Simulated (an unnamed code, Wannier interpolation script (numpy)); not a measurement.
# FeNi: Hall response at cheaper and tighter settings, part 2 of 3

Aim: repeat the whole chain for FeNi with tighter settings, and see what each step buys.

unnamed code; PBE, plane waves, spinors with spin–orbit coupling; Wannier interpolation.

So far. Step 5 (SCF on spinors, the unnamed code): The run ends ferromagnetic, in the typed pattern. Step 5 (SCF on spinors, the unnamed code): Against the run before, the free energy moves by -726 meV an atom.

## (6) Wannier functions

Level of this step: PBE plane-wave DFT on spinors with spin-orbit coupling, norm-conserving fully relativistic potentials; Wannier functions (unnamed code).

The Wannier step is made anew for this run.

Trial orbitals: Fe 4s, Fe 4p, Fe 3d, Ni 4s, Ni 4p and Ni 3d (36 spinor functions). The windows are counted from the Fermi energy of the run before: outer to 48.0 eV above it, frozen to 3.0 eV.

input.yaml

```yaml
crystal:
  lattice:
    - [1.437016, -1.981312, 0.0]
    - [1.437016, 1.981312, 0.0]
    - [0.0, 0.0, 3.949288]
  atoms:
    - { symbol: Fe, position: [0.0, 0.0, 0.0], spin: 2.8, spin_axis: [0.0, 0.0, 1.0] }
    - { symbol: Ni, position: [0.5, 0.5, 0.5], spin: 1.0, spin_axis: [0.0, 0.0, 1.0] }
kpoints:
  mp_grid: { grid: [9, 9, 5] }
scf:
  occupations: { method: fermi_dirac, width: 0.05 }
  n_extra_bands: 20
  max_iter: 120
hamiltonian:
  xc: pbe
  pseudopotentials: { kind: nc_fr }
magnetization:
  noncollinear: true
  spin_orbit: true
basis:
  ecutwfc: 1070.0
checkpoint:
  read: ck
  post_process_only: true
output:
  wannier:
    kmesh: [6, 6, 4]
    projections:
      - { species: Fe, l: s, shell: 4 }
      - { species: Fe, l: p, shell: 4 }
      - { species: Fe, l: d, shell: 3 }
      - { species: Ni, l: s, shell: 4 }
      - { species: Ni, l: p, shell: 4 }
      - { species: Ni, l: d, shell: 3 }
    seedname: w
    disentanglement:
      window: [9.47, 66.6]
      frozen_window: [9.47, 21.6]
      conv_tol: 1.0e-07
      mix: 1.0
    minimise: true
    conv_tol: 1.0e-05
    max_iter: 1500
    write_tb: true
    ahc: { kmesh: [18, 18, 12], sigma_tolerance_s_per_cm: 10.0 }
```

Command:

```console
$ dft run input.yaml --threads 2 --pin off --max-ram 5120MiB --backend cpu --events-out ev --progress --plain --runs-dir out
```

Numbers of over 12 decimals in the logs are rounded to 6 here.

The program printed:

```text
[...]
Fe: the file doesn't list 4p, so it is added from the neutral free atom
Ni: the file doesn't list 4p, so it is added from the neutral free atom
[...]
Crystal: 2 atoms, lattice volume = 22.489 Å³
Basis set: ecut = 1070 eV, 1821 PW (Γ)
Bands: 54, of which v1, the nominal top of the filled ones, is band 34 counted from 1 (33 counted from 0)
Symmetry: 4 space group operations + 4 with time reversal
[...]
k-point 0: bands = [... 30 lower, 17.4368, 17.6581, 18.0740, 18.2337, 18.3768, 18.7672, 18.7799, 20.2277, ... 16 higher]
  k-point 1: bands = [... 30 lower, 17.3754, 17.4800, 17.5623, 17.7437, 17.9789, 18.0721, 18.5008, 20.1746, ... 16 higher]
  k-point 2: bands = [... 30 lower, 17.2636, 17.3293, 17.3952, 17.5918, 17.7623, 18.0643, 18.0935, 19.6995, ... 16 higher]
  k-point 74: bands = [... 30 lower, 17.9094, 18.2575, 18.5527, 18.9726, 19.4375, 20.9696, 21.3094, 22.2519, ... 16 higher]
[...]
[key lines of the parts left out:]
Magnetization: |M| = 3.2559 μB,  M = (-0.0000, -0.0000, +3.2559) μB
Free energy (F): -7975.274665 eV
Fermi energy:    18.601184 eV
```

Elapsed: 5.1 min, on 2 threads of Arm Neoverse V2, shared host; peak memory 1.7 GiB; 10 min of CPU time.

Read from the output:

```yaml
gauge_invariant_spread: 19.80 Å²
total_spread: 24.63 Å²
line_searches_of_the_spread: 48
subspace_iterations: 49
mean_miss_of_frozen_states_between_mesh_points: 0.004454 eV
```

The run warns that some states missed the solver's threshold; the test on the path below shows whether that reached the model.

## (7) Interpolation on dense meshes

The script again builds its own model from the overlaps and sums it.

berry.in

```
seed = w
model = projections
fermi_energy = 18.60118
temperature = 300
threads = 2
electrons = 18
moments = 0.000 -0.000 2.580  -0.000 0.000 0.677
meshes = 18 18 12  42 42 28  66 66 44
reduce_mesh = true
outer_window = 9.47 65.64
frozen_window = 9.47 21.60
subspace_iterations = 15
spread_steps = 150
start = atomic
broadening = 0.2
plane = -0.0 -0.5 -0.5  0 1 0  0 0 1
plane_points = 61
node_window = 0.2
node_mesh = 14
tight_binding_limit = true
bands_file = bands.tsv
path = 0 0 0  -0.5 0.5 0  -0.38150961 0.61849039 0  0.38150961 0.38150961 0  0 0 0  0 0 0.5
check_window = 1.5
```

Command:

```console
$ python berry.py berry.in
```

The program printed:

```text
Wannier interpolation of Berry-phase quantities

 bands 88, functions 36, k-points 144 (6 6 4), neighbours 8
 states in the outer window: 54 to 71; frozen: 20 to 24
 subspace: Omega_I = 20.0578 A^2 after 15 iterations; least singular value of the projections 7.67e-02; spread descent 45 steps; share on the trial orbitals 0.9909
 total spread 32.5842 A^2
   n      centre (A)                     spread (A^2)
   1    0.0000    0.0000    0.0000     1.3414
   2    0.0000    0.0000    0.0000     1.3646
   3    0.0000    0.0000    0.0000     1.5414
   4    0.0000    0.0000    0.0000     1.5887
   5    0.0000    0.0000    0.0000     1.5456
   6    0.0000    0.0000    0.0000     1.5979
[...]
sums are averaged over 8 operations of the point group (4 with time reversal)
 Fermi level of the model for 18 electrons at 300 K: 18.5759 eV (-25 meV from the typed one)

 bands on the path within 1.5 eV of the Fermi level: miss against the run's own, r.m.s. 5.5 meV, largest 50 meV (1448 levels)
 model ready after 22 s

 anomalous Hall conductivity at the Fermi level (S/cm)
   mesh            T = 0: yz          zx          xy    |  T: yz          zx          xy       seconds   points summed
   18   18   12          0.0         0.0      -528.1  |         0.0         0.0      -471.6       5.0      3888
   42   42   28          0.0         0.0      -450.7  |         0.0         0.0      -570.0      11.1      9216
   66   66   44          0.0         0.0      -501.0  |         0.0         0.0      -622.1      37.1     31104
 mesh 18 18 12: spin Hall z:xy x:yz y:zx      48.8     498.8     333.1; orbital     532.0    2128.6    1065.8; Nernst   0.000   0.000   0.750
 mesh 42 42 28: spin Hall z:xy x:yz y:zx      -5.5     401.6     193.4; orbital     506.2    1913.4     990.9; Nernst   0.000   0.000   1.172
 mesh 66 66 44: spin Hall z:xy x:yz y:zx      -7.3     516.8     208.5; orbital     516.1    1900.0     988.1; Nernst   0.000   0.000   0.263
 without the off-diagonal position elements, mesh 42 42 28, at T:         0.0         0.0      -566.5
 largest part removed by the averaging on the shifted mesh 18 18 12 (noise of model and mesh): ahc 47, shc 263, ohc 203

 at the Fermi level, T = 300 K: states below 18.000, density of states 1.888 /eV a cell
 anomalous Nernst conductivity yz zx xy (A/(m K)):     0.000     0.000     0.263
 plasma energies xx yy zz (eV):    6.510    6.700    5.814
 spin moment of the model (muB):    0.000    0.000    3.327
 orbital moment about the atoms (muB):   0.0000   0.0000   0.1005
 spin Hall conductivity ((hbar/e) S/cm); rows current, columns field
   x         0.0        0.0        0.0
             0.0        0.0      516.8
             0.0      -47.0        0.0
   y         0.0        0.0    -1038.7
             0.0        0.0        0.0
           208.5        0.0        0.0
   z         0.0       -7.3        0.0
            12.4        0.0        0.0
             0.0        0.0        0.0
 orbital (atom-centred) Hall conductivity ((hbar/e) S/cm); rows current, columns field
   x         0.0        0.0        0.0
             0.0        0.0     1900.0
             0.0     -828.7        0.0
   y         0.0        0.0     -871.4
             0.0        0.0        0.0
           988.1        0.0        0.0
   z         0.0      516.1        0.0
         -1020.3        0.0        0.0
             0.0        0.0        0.0
[...]
curvature map on 61 x 61 points: largest |Omega| x y z (A^2)      160.0      167.3      308.2

 touching points of neighbouring bands within 0.2 eV: 40 found (13 s; the search isn't exhaustive)
    k (fractional)              lower band  E-EF (eV)  Chern number
  -0.4915   0.0108   0.5000       19       0.043 line or unresolved
   0.0108  -0.4915   0.5000       19       0.043 line or unresolved
  -0.3481  -0.2004   0.0000       18       0.107 line or unresolved
  -0.2004  -0.3481   0.0000       18       0.107 line or unresolved
  -0.0127  -0.0127   0.0739       20       0.107 line or unresolved
  -0.1551  -0.0231  -0.3134       20       0.158 line or unresolved
  -0.0231  -0.1551  -0.3134       20       0.158 line or unresolved
  -0.2552  -0.3060   0.0000       18       0.127 line or unresolved
   0.1599   0.3625   0.0000       18      -0.065 line or unresolved
   0.3625   0.1599   0.0000       18      -0.065 line or unresolved
   0.0731  -0.4083   0.0000       18      -0.143 line or unresolved
  -0.4083   0.0731   0.0000       18      -0.143 line or unresolved
  -0.3386   0.4354   0.0000       16       0.021 line or unresolved
   0.4354  -0.3386   0.0000       16       0.021 line or unresolved
   0.2221  -0.4770  -0.5000       17       0.105 line or unresolved
  -0.4770   0.2221  -0.5000       17       0.105 line or unresolved
   0.4753  -0.0462  -0.5000       18       0.109 line or unresolved
  -0.0462   0.4753  -0.5000       18       0.109 line or unresolved
  -0.0231  -0.1551   0.3134       20       0.159 line or unresolved
  -0.1551  -0.0231   0.3134       20       0.159 line or unresolved
   0.1765   0.1423   0.5000       19      -0.155 line or unresolved
  -0.4861   0.0247   0.5000       17      -0.019 line or unresolved
   0.0247  -0.4861  -0.5000       17      -0.019 line or unresolved
  -0.2223   0.2223   0.3732       20       0.177       +1
   0.2223  -0.2223   0.3732       20       0.177       +1
  -0.4764   0.0452  -0.5000       18       0.106 line or unresolved
   0.0452  -0.4764  -0.5000       18       0.106 line or unresolved
   0.4553  -0.2171  -0.5000       17       0.028 line or unresolved
  -0.2171   0.4553  -0.5000       17       0.028 line or unresolved
   0.1551   0.0231   0.3134       20       0.159 line or unresolved
   0.0231   0.1551   0.3134       20       0.159 line or unresolved
   0.5000  -0.5000   0.2471       15      -0.183 line or unresolved
  -0.0085  -0.1261   0.0000       19      -0.164 line or unresolved
  -0.1261  -0.0085   0.0000       19      -0.164 line or unresolved
  -0.1222   0.3783   0.0000       18      -0.082 line or unresolved
   0.3783  -0.1222   0.0000       18      -0.082 line or unresolved
  -0.2040  -0.1166   0.5000       19      -0.159 line or unresolved
  -0.1166  -0.2040   0.5000       19      -0.159 line or unresolved
   0.1551   0.0231  -0.3134       20       0.159 line or unresolved
   0.0231   0.1551  -0.3134       20       0.159 line or unresolved

 done after 100 s
```

Wall time 1.7 min (2 threads); peak memory 0.72 GiB; 2.8 min of CPU time.

Counting electrons on the dense mesh moves the Fermi energy by -25 meV from the typed one; the mesh and smearing of the self-consistent run and the miss of the model all enter. All sums of the script use the moved value.

The model follows the run's bands within 1.5 eV of the Fermi energy to 5.5 meV r.m.s. and 50 meV at worst, inside the 50 and 400 meV that were set as limits.

On the meshes from coarse to fine the Hall conductivity along the spin axis at 300 K reads -472, -570 and -622 S/cm. The last step changes it by about 8 %.

On the meshes from coarse to fine the spin Hall component z:xy at 300 K reads 49, -6 and -7 (hbar/e) S/cm. The value is small, and the last step changes it by about 2.

## (8) The state with spin–orbit coupling, the unnamed code

The chain is run anew with the cutoff, the self-consistent mesh, the Wannier mesh and the top of the frozen window raised together, so their effects aren't told apart.

Starting order: parallel moments, majority spin along (0.00, 0.00, 1.00).

input.yaml, the sections that differ from step 6:

```yaml
kpoints:
  mp_grid: { grid: [11, 11, 7] }
  band_path:
    path:
      - [0.0, 0.0, 0.0]
      - [-0.5, 0.5, 0.0]
      - [-0.3815096059, 0.6184903941, 0.0]
      - [0.3815096059, 0.3815096059, 0.0]
      - [0.0, 0.0, 0.0]
      - [0.0, 0.0, 0.5]
    npoints: 15
basis:
  ecutwfc: 1330.0
output:
  write_bands: true
  eigenvalues: true
checkpoint:
  write: ck
# crystal, scf, hamiltonian, magnetization: as in step 6
```

Command:

```console
$ dft run input.yaml --threads 2 --pin off --max-ram 5120MiB --backend cpu --events-out ev --progress --plain --runs-dir out
```

The program printed:

```text
[...]
Crystal: 2 atoms, lattice volume = 22.489 Å³
Basis set: ecut = 1330 eV, 2493 PW (Γ)
Bands: 54, of which v1, the nominal top of the filled ones, is band 34 counted from 1 (33 counted from 0)
Symmetry: 4 space group operations + 4 with time reversal
[...]
k-points: 144 of 847 (time reversal used)
[...]
k-point 0: bands = [... 30 lower, 17.4422, 17.6710, 18.0779, 18.2261, 18.3927, 18.7593, 18.7787, 20.2634, ... 16 higher]
  k-point 1: bands = [... 30 lower, 17.4170, 17.6200, 17.9399, 17.9573, 18.0805, 18.1115, 18.6103, 20.2340, ... 16 higher]
  k-point 2: bands = [... 30 lower, 17.3096, 17.4110, 17.4959, 17.6482, 17.7439, 18.0694, 18.3482, 19.9794, ... 16 higher]
  k-point 143: bands = [... 30 lower, 17.9469, 18.3153, 18.5012, 18.9791, 19.4235, 21.0266, 21.8252, 22.6985, ... 16 higher]
[key lines of the parts left out:]
SCF converged after 14 iterations
Magnetization: |M| = 3.2881 μB,  M = (+0.0000, +0.0000, +3.2881) μB
Free energy (F): -7975.441352 eV
Fermi energy:    18.592169 eV
```

The job ended after 2.1 min (2 threads; peak memory 1.2 GiB; 4.2 min of CPU time).

Numbers from this step:

* Fermi energy: 18.59 eV
* magnetization: 3.288 μB

The run ends ferromagnetic, in the typed pattern.

Against the run before, the free energy moves by -83 meV an atom.

## (9) The Wannier set

The Wannier step is made anew for this run.

Trial orbitals: Fe 4s, Fe 4p, Fe 3d, Ni 4s, Ni 4p and Ni 3d (36 spinor functions). The windows are counted from the Fermi energy of the run before: outer to 48.0 eV above it, frozen to 4.0 eV.

input.yaml, the sections that differ from step 8:

```yaml
kpoints:
  mp_grid: { grid: [11, 11, 7] }
checkpoint:
  read: ck
  post_process_only: true
output:
  wannier:
    kmesh: [7, 7, 4]
    projections:
      - { species: Fe, l: s, shell: 4 }
      - { species: Fe, l: p, shell: 4 }
      - { species: Fe, l: d, shell: 3 }
      - { species: Ni, l: s, shell: 4 }
      - { species: Ni, l: p, shell: 4 }
      - { species: Ni, l: d, shell: 3 }
    seedname: w
    disentanglement:
      window: [9.46, 66.59]
      frozen_window: [9.46, 22.59]
      conv_tol: 1.0e-07
      mix: 1.0
    minimise: true
    conv_tol: 1.0e-05
    max_iter: 1500
    write_tb: true
    ahc: { kmesh: [21, 21, 12], sigma_tolerance_s_per_cm: 10.0 }
# crystal, scf, hamiltonian, magnetization, basis: as in step 8
```

The program printed:

```text
[...]
Fe: the file doesn't list 4p, so it is added from the neutral free atom
Ni: the file doesn't list 4p, so it is added from the neutral free atom
[...]
Crystal: 2 atoms, lattice volume = 22.489 Å³
Basis set: ecut = 1330 eV, 2493 PW (Γ)
Bands: 54, of which v1, the nominal top of the filled ones, is band 34 counted from 1 (33 counted from 0)
Symmetry: 4 space group operations + 4 with time reversal
[...]
k-point 0: bands = [... 30 lower, 17.4422, 17.6710, 18.0779, 18.2261, 18.3927, 18.7593, 18.7787, 20.2634, ... 16 higher]
  k-point 1: bands = [... 30 lower, 17.4170, 17.6200, 17.9399, 17.9573, 18.0805, 18.1115, 18.6103, 20.2340, ... 16 higher]
  k-point 2: bands = [... 30 lower, 17.3096, 17.4110, 17.4959, 17.6482, 17.7439, 18.0694, 18.3482, 19.9794, ... 16 higher]
  k-point 143: bands = [... 30 lower, 17.9469, 18.3153, 18.5012, 18.9791, 19.4235, 21.0266, 21.8252, 22.6985, ... 16 higher]
[...]
[key lines of the parts left out:]
Magnetization: |M| = 3.2881 μB,  M = (+0.0000, +0.0000, +3.2881) μB
Free energy (F): -7975.441352 eV
Fermi energy:    18.592169 eV
```

Elapsed: 10 min, on 2 threads; peak memory 2.8 GiB; 20 min of CPU time.

Read from the output:

```
gauge-invariant spread                         : 20.18 Å²
total spread                                   : 25.05 Å²
line searches of the spread                    : 45
subspace iterations                            : 59
mean miss of frozen states between mesh points : 0.003863 eV
```

The run warns that some states missed the solver's threshold; the test on the path below shows whether that reached the model.

[end of part 2 of 3]

[Logs and program files are shortened in this print: banners, set-up blocks, solver, clock and traceback lines can be left out without a mark of their own.]

[Logs are printed without paths, hosts, clocks, repeated set-up lines and the standing remarks that a program may print on its own settings, such as how far it seeks lower states.]

[Hosts, paths, dates, database ids (printed as entryN), source tags and the programs' standing remarks are cut or masked in the printed files.]

[Where a cell is said to come from a database of computed structures, the database is the Materials Project.]

[Lattice constants of own cells that a recipe calls measured were typed without a cited source.]
